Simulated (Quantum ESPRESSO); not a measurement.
**E(M) of Mn3ZnC**

Aim: the energy of Mn3ZnC as a function of the total spin moment of its primitive cell.

Main program and level: Quantum ESPRESSO 7.5; PBE; plane waves with GBRV 1.5 PBE potentials, no spin-orbit coupling.

Report form: the programs' logs are mostly left out.

## 1. Set-up

It takes space group Pm-3m (No. 221, cubic). Conventional cell: a = 3.876 Å, b = 3.876 Å, c = 3.876 Å, α = 90.00°, β = 90.00°, γ = 90.00°. Nearest to Mn lie 2 C at 1.94 Å and 8 Mn at 2.74 Å and 4 Zn at 2.74 Å. Nearest to Zn lie 12 Mn at 2.74 Å. Nearest to C lie 6 Mn at 1.94 Å. Farther neighbours are not listed.

The cell comes from Materials Project 2023-11-01, a database of computed structures, and need not be the stable phase.

## 2. The free run

ASE passes magmoms on as starting_magnetization. pw.x reads values of 1 or more as Bohr magnetons; where all are smaller, it reads them as fractions of the valence charge.

File pw.py:

```python
from ase import Atoms
from ase.calculators.espresso import Espresso, EspressoProfile

atoms = Atoms(['Mn', 'Mn', 'Mn', 'Zn', 'C'],
    cell=[[3.875537, 0.0, 0.0],
         [0.0, 3.875537, 0.0],
         [0.0, 0.0, 3.875537]],
    scaled_positions=[[0.0, 0.5, 0.5],
         [0.5, 0.5, 0.0],
         [0.5, 0.0, 0.5],
         [0.0, 0.0, 0.0],
         [0.5, 0.5, 0.5]],
    pbc=True,
    magmoms=[3.5, 3.5, 3.5, 0.0, 0.0])
input_data = {
    'control': {'calculation': 'scf', 'prefix': 'pwscf', 'outdir': './tmp', 'disk_io': 'nowf', 'tprnfor': True, 'tstress': True},
    'system': {'ecutwfc': 40.0, 'ecutrho': 280.0, 'nbnd': 50, 'occupations': 'smearing', 'smearing': 'fd', 'degauss': 0.00734986, 'nspin': 2},
    'electrons': {'conv_thr': 5e-07, 'electron_maxstep': 150, 'mixing_beta': 0.3},
}
atoms.calc = Espresso(
    profile=EspressoProfile(command='mpirun -n 2 pw.x -nk 2', pseudo_dir='pseudo'),
    pseudopotentials={'Mn': 'mn_pbe_v1.5.uspp.F.UPF', 'Zn': 'zn_pbe_v1.uspp.F.UPF', 'C': 'c_pbe_v1.2.uspp.F.UPF'},
    input_data=input_data,
    kpts=(8, 8, 8),
    koffset=(0, 0, 0))
atoms.get_potential_energy()
energy = atoms.calc.results['free_energy']
print(f'free energy: {energy:.6f} eV')
print('site moments (muB):', atoms.get_magnetic_moments().round(3))
```

File espresso.pwi:

```
&CONTROL
   calculation      = 'scf'
   tstress          = .true.
   tprnfor          = .true.
   outdir           = './tmp'
   prefix           = 'pwscf'
   disk_io          = 'nowf'
   pseudo_dir       = 'pseudo'
/
&SYSTEM
   nbnd             = 50
   ecutwfc          = 40.0
   ecutrho          = 280.0
   occupations      = 'smearing'
   degauss          = 0.00734986
   smearing         = 'fd'
   nspin            = 2
   starting_magnetization(1) = 3.5
   starting_magnetization(2) = 0.0
   starting_magnetization(3) = 0.0
   ntyp             = 3
   nat              = 5
   ibrav            = 0
/
&ELECTRONS
   electron_maxstep = 150
   conv_thr         = 5e-07
   mixing_beta      = 0.3
/
&IONS
/
&CELL
/
&FCP
/
&RISM
/
ATOMIC_SPECIES
Mn  54.938044 mn_pbe_v1.5.uspp.F.UPF
Zn  65.38 zn_pbe_v1.uspp.F.UPF
C  12.011 c_pbe_v1.2.uspp.F.UPF

K_POINTS automatic
8 8 8  0 0 0

CELL_PARAMETERS angstrom
3.87553700000000 0.00000000000000 0.00000000000000
0.00000000000000 3.87553700000000 0.00000000000000
0.00000000000000 0.00000000000000 3.87553700000000

ATOMIC_POSITIONS angstrom
Mn  0.0000000000 1.9377685000 1.9377685000  
Mn  1.9377685000 1.9377685000 0.0000000000  
Mn  1.9377685000 0.0000000000 1.9377685000  
Zn  0.0000000000 0.0000000000 0.0000000000  
C  1.9377685000 1.9377685000 1.9377685000
```

Run with:

```sh
> OMP_NUM_THREADS=1 python3 pw.py > pw.log
```

Run time: 74 s. Hardware: 2 MPI ranks of Arm Neoverse V1, shared host; peak memory 0.41 GiB; 2.5 min of CPU time.

Spin moment in the atom's sphere by atom:

```csv
atom,spin moment in the atom's sphere (μB)
Mn1,2.10
Mn2,2.10
Mn3,2.10
Zn4,-0.08
C5,-0.18
```

This step gave:

| Item | Value |
| --- | --- |
| smearing term TS | 0.1100 eV |
| pressure | -1.951 GPa |
| magnetization | 6.925 μB |
| absolute magnetization | 7.746 μB |
| final state | ferromagnetic |

## 3. Moment fixed at 0 μB

The two spin channels are filled to separate Fermi energies, so that the total moment meets the target. Half of the up one less the down one is the slope dE/dM.

Edit pw.py of step 2 so:

```diff
@@ -13,6 +13,6 @@
     pbc=True,
-    magmoms=[3.5, 3.5, 3.5, 0.0, 0.0])
+    magmoms=[0.175, 0.175, 0.175, 0.0, 0.0])
 input_data = {
     'control': {'calculation': 'scf', 'prefix': 'pwscf', 'outdir': './tmp', 'disk_io': 'nowf', 'tprnfor': True, 'tstress': True},
-    'system': {'ecutwfc': 40.0, 'ecutrho': 280.0, 'nbnd': 50, 'occupations': 'smearing', 'smearing': 'fd', 'degauss': 0.00734986, 'nspin': 2},
+    'system': {'ecutwfc': 40.0, 'ecutrho': 280.0, 'nbnd': 50, 'occupations': 'smearing', 'smearing': 'fd', 'degauss': 0.00734986, 'nspin': 2, 'tot_magnetization': 0.0},
     'electrons': {'conv_thr': 5e-07, 'electron_maxstep': 150, 'mixing_beta': 0.3},
```

Edit espresso.pwi of step 2 so:

```diff
@@ -11,2 +11,3 @@
    nbnd             = 50
+   tot_magnetization = 0.0
    ecutwfc          = 40.0
@@ -17,3 +18,3 @@
    nspin            = 2
-   starting_magnetization(1) = 3.5
+   starting_magnetization(1) = 0.175
    starting_magnetization(2) = 0.0
```

Run with:

```sh
> OMP_NUM_THREADS=1 python3 pw.py > pw.log
```

It took 86 s on 2 MPI ranks; peak memory 0.41 GiB.

Read from the output:

```yaml
magnetization: 0 μB
absolute_magnetization: 0.021 μB
half_the_difference_of_the_two_fermi_energies: -1.3 meV
largest_moment: 0 μB
```

## 4. Moment fixed at 1.558 μB

Edit pw.py of step 3 so:

```diff
@@ -13,6 +13,6 @@
     pbc=True,
-    magmoms=[0.175, 0.175, 0.175, 0.0, 0.0])
+    magmoms=[0.5193, 0.5193, 0.5193, 0.0, 0.0])
 input_data = {
     'control': {'calculation': 'scf', 'prefix': 'pwscf', 'outdir': './tmp', 'disk_io': 'nowf', 'tprnfor': True, 'tstress': True},
-    'system': {'ecutwfc': 40.0, 'ecutrho': 280.0, 'nbnd': 50, 'occupations': 'smearing', 'smearing': 'fd', 'degauss': 0.00734986, 'nspin': 2, 'tot_magnetization': 0.0},
+    'system': {'ecutwfc': 40.0, 'ecutrho': 280.0, 'nbnd': 50, 'occupations': 'smearing', 'smearing': 'fd', 'degauss': 0.00734986, 'nspin': 2, 'tot_magnetization': 1.558},
     'electrons': {'conv_thr': 5e-07, 'electron_maxstep': 150, 'mixing_beta': 0.3},
```

Run with:

```sh
> OMP_NUM_THREADS=1 python3 pw.py > pw.log
```

It took 79 s on 2 MPI ranks; peak memory 0.41 GiB; 2.6 min of CPU time.

Spin moment in the atom's sphere by atom:

```csv
atom,spin moment in the atom's sphere (μB)
Mn1,0.498
Mn2,0.498
Mn3,0.498
Zn4,-0.029
C5,-0.047
```

Numbers from this step:

- magnetization: 1.558 μB
- absolute magnetization: 1.846 μB
- half the difference of the two Fermi energies: -136.2 meV

## 5. Moment fixed at 3.116 μB

Edit pw.py of step 4 so:

```diff
@@ -13,6 +13,6 @@
     pbc=True,
-    magmoms=[0.5193, 0.5193, 0.5193, 0.0, 0.0])
+    magmoms=[1.0387, 1.0387, 1.0387, 0.0, 0.0])
 input_data = {
     'control': {'calculation': 'scf', 'prefix': 'pwscf', 'outdir': './tmp', 'disk_io': 'nowf', 'tprnfor': True, 'tstress': True},
-    'system': {'ecutwfc': 40.0, 'ecutrho': 280.0, 'nbnd': 50, 'occupations': 'smearing', 'smearing': 'fd', 'degauss': 0.00734986, 'nspin': 2, 'tot_magnetization': 1.558},
+    'system': {'ecutwfc': 40.0, 'ecutrho': 280.0, 'nbnd': 51, 'occupations': 'smearing', 'smearing': 'fd', 'degauss': 0.00734986, 'nspin': 2, 'tot_magnetization': 3.116},
     'electrons': {'conv_thr': 5e-07, 'electron_maxstep': 150, 'mixing_beta': 0.3},
```

Run with:

```sh
> OMP_NUM_THREADS=1 python3 pw.py > pw.log
```

The job ended after 83 s (2 MPI ranks; peak memory 0.41 GiB).

This step gave:

* magnetization: 3.116 μB
* absolute magnetization: 3.573 μB
* half the difference of the two Fermi energies: -179.6 meV
* largest moment: 0.9689 μB

## 6. All moments

The runs not shown differ in the target, the start and the number of states alone. The point at 6.93 μB is the free run, entered with slope zero.

The energy over the lowest by total spin moment:

```csv
total spin moment (μB a cell),energy over the lowest (meV a cell)
0.00,862
1.56,735
3.12,478
4.67,214
6.23,34.0
6.93,0
7.79,93.6
9.35,517
```

dE/dM against total spin moment:

```csv
total spin moment (μB a cell),dE/dM (meV/μB)
0.00,-1.28
1.56,-136
3.12,-180
4.67,-150
6.23,-79.2
6.93,0
7.79,183
9.35,410
```

Largest site moment against total spin moment:

```csv
total spin moment (μB a cell),largest site moment (μB)
0.00,5.8e-4
1.56,0.498
3.12,0.969
4.67,1.43
6.23,1.89
6.93,2.10
7.79,2.33
9.35,2.71
```

## 7. Outcome

```json
{
  "moment of the free run": "6.93 μB a cell",
  "energy at zero total moment": "862 meV a cell over the lowest",
  "ΔE/ΔM² from the lowest point to 7.79 and to 6.23 μB": "125 and 71 meV/μB²"
}
```

At zero total moment the site moments vanish, so the 862 meV a cell is the energy of forming them. The points show one minimum alone. All runs start parallel; opposed orders may lie lower. Energies are free energies at an electronic temperature of 1160 K, which lowers moments and differences where the moments are itinerant.

[Logs and program files are shortened in this print: banners, set-up blocks, solver, clock and traceback lines can be left out without a mark of their own.]

[Logs are printed without paths, hosts, clocks, repeated set-up lines and the standing remarks that a program may print on its own settings, such as how far it seeks lower states.]

[Hosts, paths, dates, database ids (printed as entryN), source tags and the programs' standing remarks are cut or masked in the printed files.]

[Where a cell is said to come from a database of computed structures, the database is the Materials Project.]
